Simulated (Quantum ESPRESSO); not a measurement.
# BP (F-43m): phonons by level of theory, part 3 of 6

Aim: how far do the phonons of BP (F-43m) hang on the functional and the potentials?

Quantum ESPRESSO 7.5; DFT LDA, scalar-relativistic, plane waves, PseudoDojo norm-conserving pseudopotentials.

So far, mean static dielectric tensor (ions relaxed, fixed cell): step 6 (modes with the sum rule) 9.33.

**9. Self-consistent run for the response, PBE, PseudoDojo NC**

Level of this step: DFT PBE, scalar-relativistic, plane waves, PseudoDojo norm-conserving pseudopotentials (Quantum ESPRESSO).

scf.in

```
 &control
    calculation='scf',
    prefix='x',
    outdir='./tmp',
    pseudo_dir='./pseudo',
    tprnfor=.true.,
    tstress=.true.,
 /
 &system
    ibrav=0,
    nat=2,
    ntyp=2,
    ecutwfc=76.0,
    occupations='fixed',
    nbnd=6,
 /
 &electrons
    conv_thr=1.0d-12,
    mixing_beta=0.7,
    electron_maxstep=100,
 /
ATOMIC_SPECIES
 B      10.8100  B.upf
 P      30.9738  P.upf
CELL_PARAMETERS angstrom
    -2.273638143    0.000000000    2.273638143
     0.000000000    2.273638143    2.273638143
    -2.273638143    2.273638143    0.000000000
ATOMIC_POSITIONS crystal
 B      0.000000000   0.000000000   0.000000000
 P      0.250000000   0.250000000   0.250000000
K_POINTS automatic
 12 12 12 0 0 0
```

Run with:

```bash
$ OMP_NUM_THREADS=1 mpirun -n 4 pw.x -nk 4 -in scf.in > scf.out
```

What it wrote:

```text
[banners, grids, parts of the stress and lines that vanish by symmetry left out]
[banner, memory and clock lines left out]
Program PWSCF v.7.5

[...]
kinetic-energy cutoff     =      76.0000  Ry
     charge density cutoff     =     304.0000  Ry
     scf convergence threshold =      1.0E-12
[...]
Exchange-correlation= PBE
                           (   1   4   3   4   0   0   0)
[...]
24 Sym. Ops. (no inversion) found
[...]
number of k points=    72
[...]
c_bands:  1 eigenvalues not converged
[...]
End of self-consistent calculation
[...]
highest occupied, lowest unoccupied level (ev):     9.1568   10.4134
!    total energy              =     -19.79378896 Ry
[...]
convergence has been achieved in  12 iterations
[...]
atom    1 type  1   force =    -0.00000000    0.00000000   -0.00000000
     atom    2 type  2   force =     0.00000000   -0.00000000    0.00000000
     Total force =     0.000000     Total SCF correction =     0.000000
[...]
total   stress  (Ry/bohr**3)                   (kbar)     P=       -0.17
[...]
XML data file, charge density, pseudopotentials, collected wavefunctions
```

Elapsed: 9.5 s, on 4 MPI ranks of Arm Neoverse N1, shared host.

This step gave:

```yaml
pressure: -0.017 GPa
```

**10. Zone-centre response, PBE, PseudoDojo NC**

It starts from a fresh copy of the ground state of step 9.

ph.in

```
phonons
 &inputph
    prefix='x',
    outdir='./tmp',
    fildyn='g.dyn',
    tr2_ph=1.0d-18,
    epsil=.true.,
 /
0.000000000000 0.000000000000 0.000000000000
```

Run with:

```bash
$ OMP_NUM_THREADS=1 mpirun -n 4 ph.x -nk 4 -in ph.in > ph.out
```

What it wrote:

```text
[banners, grids, parts of the stress and lines that vanish by symmetry left out]
[banner, memory and clock lines left out]
Program PHONON v.7.5

[...]
Exchange-correlation= PBE
                           (   1   4   3   4   0   0   0)
[...]
kinetic-energy cut-off    =      76.0000  Ry
     charge density cut-off    =     304.0000  Ry
     convergence threshold     =      1.0E-18
[...]
Exchange-correlation= PBE
                           (   1   4   3   4   0   0   0)
[...]
q = (   0.0000000   0.0000000   0.0000000 )
     25 Sym.Ops. (with q -> -q+G )
     G cutoff =  284.3049  (  14211 G-vectors)     FFT grid: ( 36, 36, 36)
     number of k points=    72
[...]
Mode symmetry, T_d (-43m)  point group:
[...]
Dielectric constant
[...]
End of electric fields calculation
          Dielectric constant in cartesian axis
          (       9.144422804       0.000000000      -0.000000000 )
[...]
Ey  (        0.00000       -0.50234        0.00000 )
      Ez  (        0.00000        0.00000       -0.50234 )
           atom    2  P     Mean Z*:        0.49892
      Ex  (        0.49892        0.00000        0.00000 )
      Ey  (        0.00000        0.49892        0.00000 )
      Ez  (       -0.00000        0.00000        0.49892 )
          Effective charges Sum: Mean:       -0.00342
[...]
Effective charges (d Force / dE) in cartesian axis with asr applied:
           atom    1  B     Mean Z*:       -0.50063
[...]
atom    2  P     Mean Z*:        0.50063
[...]
q = (    0.000000000   0.000000000   0.000000000 )
[...]
freq (    1) =      -0.024193 [THz] =      -0.806986 [cm-1]
     freq (    2) =      -0.024193 [THz] =      -0.806986 [cm-1]
     freq (    3) =      -0.024193 [THz] =      -0.806986 [cm-1]
     freq (    4) =      23.982448 [THz] =     799.968363 [cm-1]
     freq (    5) =      23.982448 [THz] =     799.968363 [cm-1]
     freq (    6) =      23.982448 [THz] =     799.968363 [cm-1]
[...]
Mode symmetry, T_d (-43m)  point group:
     freq (   1-   3) =         -0.8  [cm-1]   --> T_2  G_15 P_4   I+R
     freq (   4-   6) =        800.0  [cm-1]   --> T_2  G_15 P_4   I+R
```

Wall time 2 min (4 MPI ranks).

This step gave:

| Property | Result |
| --- | --- |
| miss of the charge sum rule | 0.003420 e |
| largest acoustic frequency at the zone centre before the sum rule | -0.81 cm⁻¹ |
| highest optical zone-centre mode (no LO-TO term) | 800.0 cm⁻¹ |
| lowest optical zone-centre mode | 800.0 cm⁻¹ |
| mean high-frequency dielectric constant | 9.144 |
| largest Born charge in size (third of the trace) | 0.5023 e |

Born charge (rows field, columns displacement), before the sum rule (e), principal values of the symmetric part by kind of site:

| atom | atoms with these values | low | middle | high | mean |
| --- | --- | --- | --- | --- | --- |
| B1 | 1 | -0.5023 | -0.5023 | -0.5023 | -0.5023 |
| P2 | 1 | 0.4989 | 0.4989 | 0.4989 | 0.4989 |

In full for B1:

```
-0.5023  0.0000  0.0000
 0.0000 -0.5023  0.0000
 0.0000  0.0000 -0.5023
```

The acoustic modes at Γ come out as far as 0.8 cm⁻¹ from zero, where they should vanish, a small numerical error; the Born charges miss their sum rule by 0.0034 e, which is good.

**11. Modes with the sum rule, PBE, PseudoDojo NC**

dynmat.in

```
 &input
    fildyn='g.dyn',
    asr='simple',
    fileig='dynmat.eig',
    lperm=.true.,
 /
```

Run with:

```bash
$ dynmat.x -in dynmat.in > dynmat.out
```

What it wrote:

```text
[banners, grids, parts of the stress and lines that vanish by symmetry left out]
[banner, memory and clock lines left out]
Program DYNMAT v.7.5

     Reading Dynamical Matrix from file g.dyn
     ...Force constants read
     ...epsilon and Z* read
     A direction for q was not specified:TO-LO splitting will be absent

     Polarizability (A^3 units)
     multiply by 0.269193 for Clausius-Mossotti correction
        15.235071    0.000000    0.000000
         0.000000   15.235071   -0.000000
[...]
IR activities are in (D/A)^2/amu units

# mode   [cm-1]    [THz]      IR
    1      0.00    0.0000    0.0000
    2      0.00    0.0000    0.0000
    3      0.00    0.0000    0.0000
    4    799.97   23.9824    0.7216
    5    799.97   23.9824    0.7216
    6    799.97   23.9824    0.7216

Electronic dielectric permittivity tensor (relative, adimensional)
[...]
... with zone-center polar mode contributions
[...]
0.000000    9.246731    0.000000
         0.000000    0.000000    9.246731
```

Wall time 0.48 s (1 thread).

Numbers from this step:

* mean static dielectric constant: 9.247

Unit eigenvectors of the mass-weighted matrix after the sum rule; no LO-TO term. Modes at Γ, with each element's share of the kinetic energy:

| mode | frequency (cm⁻¹) | symmetry | B % | P % |
| --- | --- | --- | --- | --- |
| 1 | 0.0 | acoustic | 26 | 74 |
| 2 | 0.0 | acoustic | 26 | 74 |
| 3 | 0.0 | acoustic | 26 | 74 |
| 4 | 800.0 | T2 | 74 | 26 |
| 5 | 800.0 | T2 | 74 | 26 |
| 6 | 800.0 | T2 | 74 | 26 |

With PBE and PseudoDojo NC the highest optical mode lies at 800 cm⁻¹, -2.6 % from the first level, in a cell 4.1 % larger.

**12. Check by a frozen phonon, PBE, PseudoDojo NC**

The atoms are moved along one mode, by 0.015 Å at most in any Cartesian component, and the restoring forces give its frequency without the response code: a check of the response kernel of this functional.

frozen.in

```
 &control
    calculation='scf',
    prefix='x',
    outdir='./tmp',
    pseudo_dir='./pseudo',
    tprnfor=.true.,
 /
 &system
    ibrav=0,
    nat=2,
    ntyp=2,
    ecutwfc=76.0,
    occupations='fixed',
    nbnd=6,
 /
 &electrons
    conv_thr=1.0d-11,
    mixing_beta=0.7,
    electron_maxstep=100,
 /
ATOMIC_SPECIES
 B      10.8100  B.upf
 P      30.9738  P.upf
CELL_PARAMETERS angstrom
    -2.273638143    0.000000000    2.273638143
     0.000000000    2.273638143    2.273638143
    -2.273638143    2.273638143    0.000000000
ATOMIC_POSITIONS crystal
 B     -0.003298678   0.003298678  -0.003298678
 P      0.251151142   0.248848858   0.251151142
K_POINTS automatic
 12 12 12 0 0 0
```

Run with:

```bash
$ OMP_NUM_THREADS=1 mpirun -n 4 pw.x -nk 4 -in frozen.in > frozen.out
```

What it wrote:

```text
[banner, memory and clock lines left out]
Program PWSCF v.7.5

     Message from routine setup:
     using ibrav=0 with symmetry is DISCOURAGED, use correct ibrav instead

     G-vector sticks info

     bravais-lattice index     =            0
     lattice parameter (alat)  =       6.0762  a.u.
     unit-cell volume          =     158.6319 (a.u.)^3
     number of atoms/cell      =            2
     number of atomic types    =            2
     number of electrons       =         8.00
     number of Kohn-Sham states=            6
     kinetic-energy cutoff     =      76.0000  Ry
     charge density cutoff     =     304.0000  Ry
     scf convergence threshold =      1.0E-11
     mixing beta               =       0.7000
     number of iterations used =            8  plain     mixing
     Exchange-correlation= PBE
                           (   1   4   3   4   0   0   0)

     celldm(1)=   6.076244  celldm(2)=   0.000000  celldm(3)=   0.000000
     celldm(4)=   0.000000  celldm(5)=   0.000000  celldm(6)=   0.000000

     crystal axes: (cart. coord. in units of alat)
               a(1) = (  -0.707107   0.000000   0.707107 )
               a(2) = (   0.000000   0.707107   0.707107 )
               a(3) = (  -0.707107   0.707107   0.000000 )

     reciprocal axes: (cart. coord. in units 2 pi/alat)
               b(1) = ( -0.707107 -0.707107  0.707107 )
               b(2) = (  0.707107  0.707107  0.707107 )
               b(3) = ( -0.707107  0.707107 -0.707107 )

     PseudoPot. # 1 for B  read from file:
     ./pseudo/B.upf
     Pseudo is Norm-conserving + core correction, Zval =  3.0
     Using radial grid of 1534 points,  4 beta functions with:
                l(1) =   0
                l(2) =   0
                l(3) =   1
                l(4) =   1

     PseudoPot. # 2 for P  read from file:
     ./pseudo/P.upf
     Pseudo is Norm-conserving + core correction, Zval =  5.0
     Using radial grid of 1298 points,  6 beta functions with:
                l(1) =   0
                l(2) =   0
                l(3) =   1
                l(4) =   1
                l(5) =   2
                l(6) =   2

     atomic species   valence    mass     pseudopotential
     B                 3.00    10.81000     B ( 1.00)
     P                 5.00    30.97380     P ( 1.00)

      4 Sym. Ops. (no inversion) found

   Cartesian axes

     site n.     atom                  positions (alat units)
         1        B      tau(   1) = (   0.0046650  -0.0000000  -0.0000000  )
         2        P      tau(   2) = (  -0.3551814   0.3535534   0.3535534  )

     number of k points=   280

     Number of k-points >= 100: set verbosity='high' to print them.

     Dense  grid:    14211 G-vectors     FFT dimensions: (  36,  36,  36)

     Initial potential from superposition of free atoms

     starting charge       7.9996, renormalised to       8.0000
     Starting wfcs are    8 randomized atomic wfcs

     per-process dynamical memory:    25.3 Mb

     Self-consistent Calculation

     iteration #  1     ecut=    76.00 Ry     beta= 0.70
     Davidson diagonalization with overlap
     ethr =  1.00E-02,  avg # of iterations =  4.3

     total energy              =     -19.76151257 Ry
     estimated scf accuracy    <       0.14273762 Ry

     iteration #  2     ecut=    76.00 Ry     beta= 0.70
     Davidson diagonalization with overlap
     ethr =  1.78E-03,  avg # of iterations =  2.0

     total energy              =     -19.79014030 Ry
     estimated scf accuracy    <       0.01944480 Ry

     iteration #  3     ecut=    76.00 Ry     beta= 0.70
     Davidson diagonalization with overlap
     ethr =  2.43E-04,  avg # of iterations =  2.6

     total energy              =     -19.79326907 Ry
     estimated scf accuracy    <       0.00047301 Ry

     iteration #  4     ecut=    76.00 Ry     beta= 0.70
     Davidson diagonalization with overlap
     c_bands:  1 eigenvalues not converged
     ethr =  5.91E-06,  avg # of iterations =  7.2

     total energy              =     -19.79346670 Ry
     estimated scf accuracy    <       0.00014630 Ry

     iteration #  5     ecut=    76.00 Ry     beta= 0.70
     Davidson diagonalization with overlap
     c_bands:  1 eigenvalues not converged
     ethr =  1.83E-06,  avg # of iterations =  2.8

     total energy              =     -19.79350410 Ry
     estimated scf accuracy    <       0.00000575 Ry

     iteration #  6     ecut=    76.00 Ry     beta= 0.70
     Davidson diagonalization with overlap
     c_bands:  1 eigenvalues not converged
     ethr =  7.19E-08,  avg # of iterations =  1.9

     total energy              =     -19.79350515 Ry
     estimated scf accuracy    <       0.00000014 Ry

     iteration #  7     ecut=    76.00 Ry     beta= 0.70
     Davidson diagonalization with overlap
     ethr =  1.79E-09,  avg # of iterations =  3.6

     total energy              =     -19.79350527 Ry
     estimated scf accuracy    <       0.00000001 Ry

     iteration #  8     ecut=    76.00 Ry     beta= 0.70
     Davidson diagonalization with overlap
     ethr =  1.61E-10,  avg # of iterations =  2.4

     total energy              =     -19.79350528 Ry
     estimated scf accuracy    <          2.0E-11 Ry

     iteration #  9     ecut=    76.00 Ry     beta= 0.70
     Davidson diagonalization with overlap
     ethr =  2.46E-13,  avg # of iterations =  7.0

     total energy              =     -19.79350528 Ry
     estimated scf accuracy    <          8.9E-11 Ry

     iteration # 10     ecut=    76.00 Ry     beta= 0.70
     Davidson diagonalization with overlap
     ethr =  2.46E-13,  avg # of iterations =  3.0

     End of self-consistent calculation

     Number of k-points >= 100: set verbosity='high' to print the bands.

     highest occupied, lowest unoccupied level (ev):     9.3131   10.4094

!    total energy              =     -19.79350528 Ry
     estimated scf accuracy    <          2.7E-12 Ry

     The total energy is the sum of the following terms:
     one-electron contribution =       6.51578976 Ry
     hartree contribution      =       1.26694702 Ry
     xc contribution           =      -6.63638659 Ry
     ewald contribution        =     -20.93985547 Ry

     convergence has been achieved in  10 iterations

     Forces acting on atoms (cartesian axes, Ry/au):

     atom    1 type  1   force =    -0.01483400   -0.00000000    0.00000000
     atom    2 type  2   force =     0.01483400    0.00000000   -0.00000000

     Total force =     0.020978     Total SCF correction =     0.000000

     XML data file, charge density, pseudopotentials, collected wavefunctions
```

Wall time 30 s (4 MPI ranks).

Read from the output:

- gap on the k-mesh: 1.096 eV
- frequency from the forces: 799.8 cm⁻¹
- frequency from linear response: 800 cm⁻¹

The forces give 799.8 cm⁻¹ against 800.0 cm⁻¹ from linear response after the sum rule.

**13. Relaxing the cell and atoms, PBE+D3(BJ), GBRV ultrasoft**

The potential files change with the level, under the same file names as before.

This step: DFT PBE+D3(BJ), scalar-relativistic, plane waves, GBRV ultrasoft pseudopotentials (Quantum ESPRESSO 7.5).

relax.in

```
 &control
    calculation='vc-relax',
    prefix='x',
    outdir='./tmp',
    pseudo_dir='./pseudo',
    tprnfor=.true.,
    tstress=.true.,
    forc_conv_thr=2.0d-05,
    etot_conv_thr=1.0d-07,
    nstep=40,
 /
 &system
    ibrav=0,
    nat=2,
    ntyp=2,
    ecutwfc=48,
    ecutrho=288.0,
    occupations='fixed',
    nbnd=6,
    vdw_corr='grimme-d3',
    dftd3_version=4,
    dftd3_threebody=.false.,
 /
 &electrons
    conv_thr=1.0d-11,
    mixing_beta=0.7,
    electron_maxstep=100,
 /
 &ions
 /
 &cell
    press_conv_thr=0.2,
 /
ATOMIC_SPECIES
 B      10.8100  B.upf
 P      30.9738  P.upf
CELL_PARAMETERS angstrom
    -2.243535134    0.000000000    2.243535134
     0.000000000    2.243535134    2.243535134
    -2.243535134    2.243535134    0.000000000
ATOMIC_POSITIONS crystal
 B      0.000000000   0.000000000   0.000000000
 P      0.250000000   0.250000000   0.250000000
K_POINTS automatic
 12 12 12 0 0 0
```

Run with:

```bash
$ OMP_NUM_THREADS=1 mpirun -n 4 pw.x -nk 4 -in relax.in > relax.out
```

What it wrote:

```text
[banners, grids, parts of the stress and lines that vanish by symmetry left out]
[banner, memory and clock lines left out]
Program PWSCF v.7.5

[...]
kinetic-energy cutoff     =      48.0000  Ry
     charge density cutoff     =     288.0000  Ry
     scf convergence threshold =      1.0E-11
[...]
energy convergence thresh.=      1.0E-07
     force convergence thresh. =      2.0E-05
     press convergence thresh. =      2.0E-01
     Exchange-correlation=  SLA  PW   PBX  PBC
                           (   1   4   3   4   0   0   0)
[...]
24 Sym. Ops. (no inversion) found
[...]
number of k points=    72
[...]
End of self-consistent calculation
[...]
highest occupied, lowest unoccupied level (ev):     9.6788   10.8784
!    total energy              =     -22.02134601 Ry
[...]
convergence has been achieved in   8 iterations
[...]
(   1   4   3   4   0   0   0)
[...]
24 Sym. Ops. (no inversion) found
[...]
number of k points=    72
[...]
c_bands:  1 eigenvalues not converged
     c_bands:  1 eigenvalues not converged
     c_bands:  1 eigenvalues not converged
     c_bands:  1 eigenvalues not converged
     c_bands:  1 eigenvalues not converged
     c_bands:  1 eigenvalues not converged
[...]
End of self-consistent calculation
[...]
highest occupied, lowest unoccupied level (ev):     9.5104   10.7279
!    total energy              =     -22.02148350 Ry
[...]
convergence has been achieved in  11 iterations
[...]
atom    1 type  1   force =    -0.00000000    0.00000000   -0.00000000
     atom    2 type  2   force =     0.00000000   -0.00000000    0.00000000
     Total force =     0.000000     Total SCF correction =     0.000000
[...]
total   stress  (Ry/bohr**3)                   (kbar)     P=       -0.02
[...]
XML data file, charge density, pseudopotentials, collected wavefunctions
```

The job ended after 20 s (4 MPI ranks).

Step by step:

| step | energy less that of the first step (eV) | largest force (eV/Å) | pressure (GPa) | volume (Å³) |
| --- | --- | --- | --- | --- |
| 1 | 0.0000 | 0.0000 | 2.12 | 22.59 |
| 2 | -0.0018 | 0.0000 | 0.24 | 22.83 |
| 3 | -0.0018 | 0.0000 | 0.00 | 22.86 |
| 4 | -0.0018 | 0.0000 | 0.00 | 22.86 |
| 5 | -0.0019 | 0.0000 | 0.00 | 22.86 |

| conventional cell, symmetrised | before | after | change |
| --- | --- | --- | --- |
| a (Å) | 4.487 | 4.505 | +0.4 % |
| b (Å) | 4.487 | 4.505 | +0.4 % |
| c (Å) | 4.487 | 4.505 | +0.4 % |
| volume (Å³/atom) | 11.29 | 11.43 | +1.2 % |

The relaxed structure:

```xyz
2
Lattice="-2.2527 0.0000 2.2527 0.0000 2.2527 2.2527 -2.2527 2.2527 0.0000" Properties=species:S:1:pos:R:3 pbc="T T T"
B     0.0000    0.0000    0.0000
P    -1.1263    1.1263    1.1263
```

This step gave:

```
volume per atom   : 11.43 Å³
pressure          : -0.002 GPa
gap on the k-mesh : 1.217 eV
```

The volume changes by +1.2 % from the cell with which this run began.

**14. Self-consistent run for the response, PBE+D3(BJ), GBRV ultrasoft**

scf.in, as its differences from that of step 9:

```diff
@@ -12,5 +12,9 @@
     ntyp=2,
-    ecutwfc=76.0,
+    ecutwfc=40.0,
+    ecutrho=240.0,
     occupations='fixed',
     nbnd=6,
+    vdw_corr='grimme-d3',
+    dftd3_version=4,
+    dftd3_threebody=.false.,
  /
@@ -25,5 +29,5 @@
 CELL_PARAMETERS angstrom
-    -2.273638143    0.000000000    2.273638143
-     0.000000000    2.273638143    2.273638143
-    -2.273638143    2.273638143    0.000000000
+    -2.252654769    0.000000000    2.252654769
+     0.000000000    2.252654769    2.252654769
+    -2.252654769    2.252654769    0.000000000
 ATOMIC_POSITIONS crystal
```

Run with:

```bash
$ OMP_NUM_THREADS=1 mpirun -n 4 pw.x -nk 4 -in scf.in > scf.out
```

What it wrote:

```text
[banners, grids, parts of the stress and lines that vanish by symmetry left out]
[banner, memory and clock lines left out]
Program PWSCF v.7.5

[...]
kinetic-energy cutoff     =      40.0000  Ry
     charge density cutoff     =     240.0000  Ry
     scf convergence threshold =      1.0E-12
[...]
Exchange-correlation=  SLA  PW   PBX  PBC
                           (   1   4   3   4   0   0   0)
[...]
24 Sym. Ops. (no inversion) found
[...]
number of k points=    72
[...]
End of self-consistent calculation
[...]
highest occupied, lowest unoccupied level (ev):     9.5108   10.7281
!    total energy              =     -22.02141682 Ry
[...]
convergence has been achieved in   9 iterations
[...]
atom    1 type  1   force =     0.00000000   -0.00000000    0.00000000
     atom    2 type  2   force =    -0.00000000   -0.00000000   -0.00000000
     Total force =     0.000000     Total SCF correction =     0.000000
[...]
total   stress  (Ry/bohr**3)                   (kbar)     P=        0.11
[...]
XML data file, charge density, pseudopotentials, collected wavefunctions
```

The job ended after 4 s (4 MPI ranks).

Numbers from this step:

```yaml
pressure: 0.01100 GPa
```

(Continued in part 4 of 6.)

[Host names and launcher messages were left out of these logs when they were recorded.]

[Logs are printed without paths, hosts, clocks, repeated set-up lines and the standing remarks that a program may print on its own settings, such as how far it seeks lower states.]

[Hosts, paths, dates, database ids (printed as entryN), source tags and the programs' standing remarks are cut or masked in the printed files.]
